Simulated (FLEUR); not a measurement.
## How all numerical settings together moves the magnetism of KTiS2

Aim: see how far the moments of KTiS2 move with all numerical settings together, and what each rung costs.

Program: FLEUR MaX-R8.1. Level of theory: PBE; all-electron FLAPW, Dirac cores, scalar-relativistic bands. Results are calculated unless marked as measured.

### Step 1. Set-up

It takes space group R3m (No. 160, trigonal). The conventional cell has a = 3.650 Å, b = 3.650 Å, c = 22.115 Å, α = 90.00°, β = 90.00°, γ = 120.00°. Nearest to K lie 6 S at 3.10 to 3.15 Å. Ti has 6 S at 2.51 to 2.52 Å nearest. S has 3 Ti at 2.51 Å and 3 K at 3.10 Å nearest. S has 3 Ti at 2.52 Å and 3 K at 3.15 Å nearest. Farther neighbours and most contacts between anions are not listed.

The cell comes from a database of computed structures and need not be the stable phase.

### Step 2. Rung 1 (Kmax 2.66 1/bohr, mesh 4×4×4), start ferro +

Kmax, the angular cutoffs and the mesh rise along the ladder, not all at every rung.

inpgen writes inp.xml from crystal.txt; cutoffs, mixing, functional, smearing and local orbitals are then set in the file. The k list default-1 (kpts.xml, not shown) is a Γ-centred 4×4×4 mesh; where the ranks do not divide the number of points, some are split in two of half the weight.

The input, inp.xml:

```
<?xml version="1.0" encoding="UTF-8" standalone="no"?>
<fleurInput fleurInputVersion="0.39">
   <comment>
      KTiS2
   </comment>
   <calculationSetup>
      <cutoffs Kmax="2.66" Gmax="8.0" GmaxXC="8.0" numbands="0"/>
      <scfLoop itmax="90" minDistance="0.00002" maxIterBroyd="15" imix="Anderson" alpha="0.05" precondParam="0.0" spinf="2.0" sdNocoIR="T"/>
      <coreElectrons ctail="T" frcor="F" kcrel="0" coretail_lmax="0"/>
      <xcFunctional name="pbe" relativisticCorrections="F"/>
      <magnetism jspins="2"/>
      <soc l_soc="F" theta="0.0" phi="0.0" spav="F"/>
      <expertModes spex="0" secvar="F"/>
      <geometryOptimization l_f="F" forcealpha="1.0" forcemix="BFGS" epsdisp="0.00001" epsforce="0.00001"/>
      <ldaU l_linMix="F" mixParam="0.05" spinf="1.0"/>
   </calculationSetup>
   <cell>
      <bzIntegration valenceElectrons="33.0" mode="hist" fermiSmearingEnergy="0.00293995">
         <kPointListSelection listName="default-1"/>
         <xi:include xmlns:xi="http://www.w3.org/2001/XInclude" href="kpts.xml"> </xi:include>
      </bzIntegration>
      <xi:include xmlns:xi="http://www.w3.org/2001/XInclude" href="sym.xml"> </xi:include>
      <bulkLattice scale="1.0">
         <bravaisMatrix>
            <row-1>    3.4488110677722412     1.9911719983133864    13.9306428124901682</row-1>
            <row-2>   -3.4488110677722412     1.9911719983133864    13.9306428124901682</row-2>
            <row-3>    0.0000000000000000    -3.9823439967779510    13.9306428124712713</row-3>
         </bravaisMatrix>
      </bulkLattice>
   </cell>
   <atomSpecies>
      <species name="Potassium (K)" element="K" atomicNumber="19">
         <mtSphere radius="2.8" gridPoints="925" logIncrement="0.013"/>
         <atomicCutoffs lmax="6" lnonsphr="4"/>
         <electronConfig flipSpins="F">
            <coreConfig>(1s1/2) (2s1/2) (2p1/2) (2p3/2)</coreConfig>
            <valenceConfig>(3s1/2) (3p1/2) (3p3/2) (4s1/2)</valenceConfig>
            <stateOccupation state="(4s1/2)" spinUp="0.500000" spinDown="0.500000"/>
         </electronConfig>
         <energyParameters s="4" p="4" d="3" f="4"/>
         <lo type="SCLO" l="0" n="3" eDeriv="0"/>
         <lo type="SCLO" l="1" n="3" eDeriv="0"/>
      </species>
      <species name="Titanium (1.002" element="Ti" atomicNumber="22">
         <mtSphere radius="2.8" gridPoints="925" logIncrement="0.013"/>
         <atomicCutoffs lmax="6" lnonsphr="4"/>
         <electronConfig flipSpins="F">
            <coreConfig>(1s1/2) (2s1/2) (2p1/2) (2p3/2)</coreConfig>
            <valenceConfig>(3s1/2) (3p1/2) (3p3/2) (4s1/2) (3d3/2) (3d5/2)</valenceConfig>
            <stateOccupation state="(3d3/2)" spinUp="0.4" spinDown="0.4"/>
            <stateOccupation state="(3d5/2)" spinUp="1.101" spinDown="0.099"/>
         </electronConfig>
         <energyParameters s="4" p="4" d="3" f="4"/>
         <lo type="SCLO" l="0" n="3" eDeriv="0"/>
         <lo type="SCLO" l="1" n="3" eDeriv="0"/>
      </species>
      <species name="Sulfur (S)" element="S" atomicNumber="16">
         <mtSphere radius="1.83" gridPoints="605" logIncrement="0.019"/>
         <atomicCutoffs lmax="6" lnonsphr="4"/>
         <electronConfig flipSpins="F">
            <coreConfig>(1s1/2) (2s1/2) (2p1/2) (2p3/2)</coreConfig>
            <valenceConfig>(3s1/2) (3p1/2) (3p3/2)</valenceConfig>
            <stateOccupation state="(3p1/2)" spinUp="0.666667" spinDown="0.666667"/>
            <stateOccupation state="(3p3/2)" spinUp="1.333333" spinDown="1.333333"/>
         </electronConfig>
         <energyParameters s="3" p="3" d="3" f="4"/>
      </species>
   </atomSpecies>
   <atomGroups>
      <atomGroup species="Potassium (K)">
         <relPos label="                   1">-.1816690000 -.1816690000 -.1816690000</relPos>
         <force calculate="T" relaxXYZ="TTT"/>
      </atomGroup>
      <atomGroup species="Titanium (1.002">
         <relPos label="                   2">-.0131990000 -.0131990000 -.0131990000</relPos>
         <force calculate="T" relaxXYZ="TTT"/>
      </atomGroup>
      <atomGroup species="Sulfur (S)">
         <relPos label="                   3">.3821880000 .3821880000 .3821880000</relPos>
         <force calculate="T" relaxXYZ="TTT"/>
      </atomGroup>
      <atomGroup species="Sulfur (S)">
         <relPos label="                   4">-.4093210000 -.4093210000 -.4093210000</relPos>
         <force calculate="T" relaxXYZ="TTT"/>
      </atomGroup>
   </atomGroups>
   <output dos="F" band="F" slice="F">
      <bandDOS minEnergy="-.5*Htr" maxEnergy="0.5*Htr" sigma="0.015" storeEVData="T"/>
      <plotting iplot="0" polar="F">
         <plot TwoD="T" vec1="  1.0  0.0  0.0" vec2="  0.0  1.0  0.0" vec3="  0.0  0.0  1.0" zero="  0.0  0.0  0.0" file="plot"/>
      </plotting>
      <moessbauerParams electricFieldGradient="F" isomerShift="F" coreHyperfine="F" valenceHyperfine="F"/>
   </output>
</fleurInput>
```

The input, crystal.txt:

```
KTiS2
&input film=F cartesian=F /
1.82503222180  1.05368284451  7.37177870970
-1.82503222180  1.05368284451  7.37177870970
0.00000000000  -2.10736568910  7.37177870969
1.8897261246
1.0 1.0 1.0

4
19 0.81833100000  0.81833100000  0.81833100000
22 0.98680100000  0.98680100000  0.98680100000 : 1.002
16 0.38218800000  0.38218800000  0.38218800000
16 0.59067900000  0.59067900000  0.59067900000

&kpt div1=4 div2=4 div3=4 gamma=T /
```

Launch:

```
$ OMP_NUM_THREADS=1 inpgen -f crystal.txt > inpgen.log  # inp.xml is then edited as shown
$ OMP_NUM_THREADS=1 mpirun -n 4 fleur_MPI > fleur.log
```

Log:

```text
Welcome to FLEUR        (www.flapw.de)
      MaX-Release 8.1          (www.max-centre.eu)

 ========== k-point set info ==========
 Selected k-point list: default-1
 k-point list type: mesh
 0 x 0 x 0
 Number of k points: 16

 ------------Calculation Setup---------------------------
 Number of MPI-tasks      :            4
 Number of PE/node        :            4
 Number of OMP-threads    :            1
 k-points in parallel     :            4
 pe's per k-point         :            1
 No of k-point loops      :            4
 Eigenvalue solver        :       lapack
 Number of basis functions:          212
 Approximate size of matrices (H+S) per k-point:         0.001 GB
 --------------------------------------------------------
 Iteration:     1   Distance:       8.20502644 me/bohr^3
 Iteration:     2   Distance:       7.39241475 me/bohr^3
 Iteration:     3   Distance:       4.17330222 me/bohr^3
 Iteration:     4   Distance:       3.74032967 me/bohr^3
 Iteration:     5   Distance:       1.50556287 me/bohr^3
 Iteration:     6   Distance:       2.77796025 me/bohr^3
 Iteration:     7   Distance:       1.12205213 me/bohr^3
 Iteration:     8   Distance:       0.70082020 me/bohr^3
 Iteration:     9   Distance:       0.50428613 me/bohr^3
 Iteration:    10   Distance:       0.32143066 me/bohr^3
[... 11 iterations left out ...]
 Iteration:    22   Distance:       0.01200552 me/bohr^3
 Iteration:    23   Distance:       0.00408578 me/bohr^3
 Iteration:    24   Distance:       0.00536961 me/bohr^3
 Iteration:    25   Distance:       0.00374932 me/bohr^3
 Iteration:    26   Distance:       0.00039756 me/bohr^3
 Iteration:    27   Distance:       0.00031169 me/bohr^3
 Iteration:    28   Distance:       0.00015057 me/bohr^3
 Iteration:    29   Distance:       0.00004820 me/bohr^3
 Iteration:    30   Distance:       0.00003662 me/bohr^3
 Iteration:    31   Distance:       0.00001866 me/bohr^3

 ********************************************************************
 Run finished successfully
 Stop message:
   all done
 ********************************************************************

--- out.xml (last complete iteration) ---
<iteration numberForCurrentRun="   31" overallNumber="   31">
         [... left out ...]
         <bandgap value="0.0288666615" units="eV"/>
         <sumValenceSingleParticleEnergies value="-14.2290723612" units="Htr"/>
         <FermiEnergy value="0.2048802236" units="Htr"/>
         <valenceDensity>
            <mtCharges spin="1">
               <mtCharge atomType="1" total="4.0121065" s="1.0180859" p="2.9323046" d="0.0530968" f="0.0068843"/>
               <mtCharge atomType="2" total="5.8497906" s="1.1840902" p="3.2559398" d="1.3370640" f="0.0537893"/>
               <mtCharge atomType="3" total="1.6212934" s="0.5983338" p="1.0138565" d="0.0085994" f="0.0003630"/>
               <mtCharge atomType="4" total="1.6176202" s="0.5985513" p="1.0103040" d="0.0082683" f="0.0003628"/>
            </mtCharges>
            <mtCharges spin="2">
               <mtCharge atomType="1" total="4.0107306" s="1.0176152" p="2.9323739" d="0.0522667" f="0.0067608"/>
               <mtCharge atomType="2" total="5.4449771" s="1.1744703" p="3.2508535" d="0.9464988" f="0.0539471"/>
               <mtCharge atomType="3" total="1.6330128" s="0.5988280" p="1.0276351" d="0.0061572" f="0.0002704"/>
               <mtCharge atomType="4" total="1.6306204" s="0.5990878" p="1.0252073" d="0.0059427" f="0.0002660"/>
            </mtCharges>
            <spinDependentCharge spin="1" total="16.7131891" interstitial="3.6123784" mtSpheres="13.1008107"/>
            <spinDependentCharge spin="2" total="16.2868109" interstitial="3.5674701" mtSpheres="12.7193408"/>
            <totalCharge value="33.0000000000"/>
         </valenceDensity>
         [... left out ...]
         <magneticMomentsInMTSpheres units="muBohr">
            <globalMagMoment atomType="1" vec="0.00000   0.00000   0.00138"/>
            <localMagMoment atomType="1" vec="0.00000   0.00000   0.00138"/>
            <globalMagMoment atomType="2" vec="0.00000   0.00000   0.40481"/>
            <localMagMoment atomType="2" vec="0.00000   0.00000   0.40481"/>
            <globalMagMoment atomType="3" vec="0.00000   0.00000  -0.01172"/>
            <localMagMoment atomType="3" vec="0.00000   0.00000  -0.01172"/>
            <globalMagMoment atomType="4" vec="0.00000   0.00000  -0.01300"/>
            <localMagMoment atomType="4" vec="0.00000   0.00000  -0.01300"/>
         </magneticMomentsInMTSpheres>
         [... left out ...]
         <totalEnergy value="    -2254.4595725455" units="Htr">
            <sumOfEigenvalues value="    -1294.8869053036">
               <coreElectrons value="-1280.6578329424"/>
               <valenceElectrons value="-14.2290723612"/>
            </sumOfEigenvalues>
            <densityCoulombPotentialIntegral value="-3400.3194116249"/>
            <densityEffectivePotentialIntegral value="-3564.5768432247"/>
            <chargeDenXCDenIntegral value="-126.9444639052"/>
            <FockExchangeEnergyValence value="0.0000000000"/>
            <FockExchangeEnergyCore value="0.0000000000"/>
         [... left out ...]
            <tkbTimesEntropy value="0.0015231886"/>
            <freeEnergy value="-2254.4610957341"/>
            <extrapolationTo0K value="-2254.4603341398"/>
         </totalEnergy>
         <densityConvergence units="me/bohr^3">
            <chargeDensity spin="1" distance="0.0000131654"/>
            <chargeDensity spin="2" distance="0.0000121201"/>
            <overallChargeDensity distance="0.0000171000"/>
            <spinDensity distance="0.0000186558"/>
         </densityConvergence>
      </iteration>
```

Wall time 24 s (4 MPI ranks of Arm Neoverse V1, shared host); peak memory 0.27 GiB; 96 s of CPU time.

Spin moment in the muffin-tin sphere by atom:

| atom | spin moment in the muffin-tin sphere (μB) |
| --- | --- |
| K1 | 0.001 |
| Ti2 | 0.405 |
| S3 | -0.012 |
| S4 | -0.013 |

Numbers from this step:

| Property | Result |
| --- | --- |
| free energy | -61347.0117 eV |
| program's band gap on this mesh (in a metal only a level spacing) | 0.02887 eV |
| magnetization | 0.4264 μB |
| final state | ferromagnetic |

After 31 cycles the largest moment stands at 0.405 μB.

### Step 3. Rung 2 (Kmax 3.28 1/bohr, mesh 4×4×4), start ferro +

inp.xml, as its differences from that of step 2:

```diff
@@ -6,3 +6,3 @@
    <calculationSetup>
-      <cutoffs Kmax="2.66" Gmax="8.0" GmaxXC="8.0" numbands="0"/>
+      <cutoffs Kmax="3.28" Gmax="9.8" GmaxXC="9.8" numbands="0"/>
       <scfLoop itmax="90" minDistance="0.00002" maxIterBroyd="15" imix="Anderson" alpha="0.05" precondParam="0.0" spinf="2.0" sdNocoIR="T"/>
@@ -33,3 +33,3 @@
          <mtSphere radius="2.8" gridPoints="925" logIncrement="0.013"/>
-         <atomicCutoffs lmax="6" lnonsphr="4"/>
+         <atomicCutoffs lmax="6" lnonsphr="6"/>
          <electronConfig flipSpins="F">
@@ -45,3 +45,3 @@
          <mtSphere radius="2.8" gridPoints="925" logIncrement="0.013"/>
-         <atomicCutoffs lmax="6" lnonsphr="4"/>
+         <atomicCutoffs lmax="6" lnonsphr="6"/>
          <electronConfig flipSpins="F">
@@ -58,3 +58,3 @@
          <mtSphere radius="1.83" gridPoints="605" logIncrement="0.019"/>
-         <atomicCutoffs lmax="6" lnonsphr="4"/>
+         <atomicCutoffs lmax="6" lnonsphr="6"/>
          <electronConfig flipSpins="F">
```

crystal.txt is that of step 2.

Log:

```text
[banner, memory and clock lines left out]
Welcome to FLEUR        (www.flapw.de)
      MaX-Release 8.1          (www.max-centre.eu)

 ========== k-point set info ==========
 Selected k-point list: default-1
 k-point list type: mesh
 0 x 0 x 0
 Number of k points: 16

 [... set-up left out ...]
 Iteration:     1   Distance:       8.59851356 me/bohr^3
 Iteration:     2   Distance:       7.56866037 me/bohr^3
 Iteration:     3   Distance:       3.85835163 me/bohr^3
 Iteration:     4   Distance:       3.66504283 me/bohr^3
 Iteration:     5   Distance:       1.90527171 me/bohr^3
 Iteration:     6   Distance:       2.55746953 me/bohr^3
 Iteration:     7   Distance:       0.98946767 me/bohr^3
 Iteration:     8   Distance:       0.77085023 me/bohr^3
[... lines left out ...]
[... 17 iterations left out ...]
[... lines left out ...]
 Iteration:    32   Distance:       0.00007993 me/bohr^3
 Iteration:    33   Distance:       0.00006274 me/bohr^3
 Iteration:    34   Distance:       0.00005148 me/bohr^3
 Iteration:    35   Distance:       0.00003028 me/bohr^3
 Iteration:    36   Distance:       0.00003023 me/bohr^3
 Iteration:    37   Distance:       0.00001192 me/bohr^3

 ********************************************************************
 Run finished successfully
 Stop message:
   all done
 ********************************************************************

--- out.xml (last complete iteration) ---
<iteration numberForCurrentRun="   37" overallNumber="   37">
         [... left out ...]
         <bandgap value="0.0460394727" units="eV"/>
         <sumValenceSingleParticleEnergies value="-13.6117577753" units="Htr"/>
         <FermiEnergy value="0.2210935243" units="Htr"/>
         [... left out ...]
         <magneticMomentsInMTSpheres units="muBohr">
            <globalMagMoment atomType="1" vec="0.00000   0.00000   0.00137"/>
            <globalMagMoment atomType="2" vec="0.00000   0.00000   0.37365"/>
            <globalMagMoment atomType="3" vec="0.00000   0.00000  -0.01022"/>
            <globalMagMoment atomType="4" vec="0.00000   0.00000  -0.01151"/>
         </magneticMomentsInMTSpheres>
         [... left out ...]
         <totalEnergy value="    -2254.5295889238" units="Htr">
            <sumOfEigenvalues value="    -1292.8707686950">
               <coreElectrons value="-1279.2590109197"/>
               <valenceElectrons value="-13.6117577753"/>
            </sumOfEigenvalues>
         [... left out ...]
            <freeEnergy value="-2254.5310921473"/>
            <extrapolationTo0K value="-2254.5303405355"/>
         </totalEnergy>
         <densityConvergence units="me/bohr^3">
            <chargeDensity spin="1" distance="0.0000065680"/>
            <chargeDensity spin="2" distance="0.0000094773"/>
            <overallChargeDensity distance="0.0000111285"/>
            <spinDensity distance="0.0000119194"/>
         </densityConvergence>
      </iteration>
```

Elapsed: 58 s, on 4 MPI ranks; peak memory 0.3 GiB.

Spin moment in the muffin-tin sphere by atom:

| atom | spin moment in the muffin-tin sphere (μB) |
| --- | --- |
| K1 | 0.001 |
| Ti2 | 0.374 |
| S3 | -0.010 |
| S4 | -0.011 |

Read from the output:

```
free energy                                                       : -61348.9164 eV
program's band gap on this mesh (in a metal only a level spacing) : 0.04604 eV
magnetization                                                     : 0.3966 μB
final state                                                       : ferromagnetic
```

The largest moment moves by -0.03 μB from rung 1, at 2.4 times its CPU time.

### Step 4. Rung 3 (Kmax 4.1 1/bohr, mesh 8×8×8), start ferro +

The k list default-1 (kpts.xml, not shown) is a Γ-centred 8×8×8 mesh.

inp.xml, as its differences from that of step 3:

```diff
@@ -6,3 +6,3 @@
    <calculationSetup>
-      <cutoffs Kmax="3.28" Gmax="9.8" GmaxXC="9.8" numbands="0"/>
+      <cutoffs Kmax="4.1" Gmax="12.3" GmaxXC="12.3" numbands="0"/>
       <scfLoop itmax="90" minDistance="0.00002" maxIterBroyd="15" imix="Anderson" alpha="0.05" precondParam="0.0" spinf="2.0" sdNocoIR="T"/>
@@ -33,3 +33,3 @@
          <mtSphere radius="2.8" gridPoints="925" logIncrement="0.013"/>
-         <atomicCutoffs lmax="6" lnonsphr="6"/>
+         <atomicCutoffs lmax="8" lnonsphr="6"/>
          <electronConfig flipSpins="F">
@@ -45,3 +45,3 @@
          <mtSphere radius="2.8" gridPoints="925" logIncrement="0.013"/>
-         <atomicCutoffs lmax="6" lnonsphr="6"/>
+         <atomicCutoffs lmax="8" lnonsphr="6"/>
          <electronConfig flipSpins="F">
@@ -58,3 +58,3 @@
          <mtSphere radius="1.83" gridPoints="605" logIncrement="0.019"/>
-         <atomicCutoffs lmax="6" lnonsphr="6"/>
+         <atomicCutoffs lmax="8" lnonsphr="6"/>
          <electronConfig flipSpins="F">
```

crystal.txt, as its differences from that of step 3:

```diff
@@ -14,2 +14,2 @@
 
-&kpt div1=4 div2=4 div3=4 gamma=T /
+&kpt div1=8 div2=8 div3=8 gamma=T /
```

Log:

```text
[banner, memory and clock lines left out]
Welcome to FLEUR        (www.flapw.de)
      MaX-Release 8.1          (www.max-centre.eu)

 ========== k-point set info ==========
 Selected k-point list: default-1
 k-point list type: mesh
 0 x 0 x 0
 Number of k points: 68

 [... set-up left out ...]
 Iteration:     1   Distance:       8.66347138 me/bohr^3
 Iteration:     2   Distance:       7.61034106 me/bohr^3
 Iteration:     3   Distance:       3.79746847 me/bohr^3
 Iteration:     4   Distance:       3.94125476 me/bohr^3
 Iteration:     5   Distance:       2.10026292 me/bohr^3
[...]
<sumOfEigenvalues value="    -1291.0582301723">
               <coreElectrons value="-1278.2104604907"/>
               <valenceElectrons value="-12.8477696816"/>
            </sumOfEigenvalues>
         [... left out ...]
            <freeEnergy value="-2254.5344001219"/>
            <extrapolationTo0K value="-2254.5336386030"/>
         </totalEnergy>
         <densityConvergence units="me/bohr^3">
            <chargeDensity spin="1" distance="0.0000043244"/>
            <chargeDensity spin="2" distance="0.0000042442"/>
            <overallChargeDensity distance="0.0000065032"/>
            <spinDensity distance="0.0000055800"/>
         </densityConvergence>
      </iteration>
```

Run time: 9.5 min. Hardware: 4 MPI ranks; peak memory 0.45 GiB; 38 min of CPU time.

Read from the output:

```
free energy                                                       : -61349.0064 eV
program's band gap on this mesh (in a metal only a level spacing) : 5.85e-4 eV
magnetization                                                     : 0.8787 μB
final state                                                       : ferromagnetic
largest moment                                                    : 0.7892 μB
```

The largest moment moves by +0.42 μB from rung 2, at 9.9 times its CPU time.

(Part 1 of 2 ends here.)

[Logs and program files are shortened in this print: banners, set-up blocks, solver, clock and traceback lines can be left out without a mark of their own.]

[Logs are printed without paths, hosts, clocks, repeated set-up lines and the standing remarks that a program may print on its own settings, such as how far it seeks lower states.]

[Hosts, paths, dates, database ids (printed as entryN), source tags and the programs' standing remarks are cut or masked in the printed files.]

[Where a cell is said to come from a database of computed structures, the database is the Materials Project.]
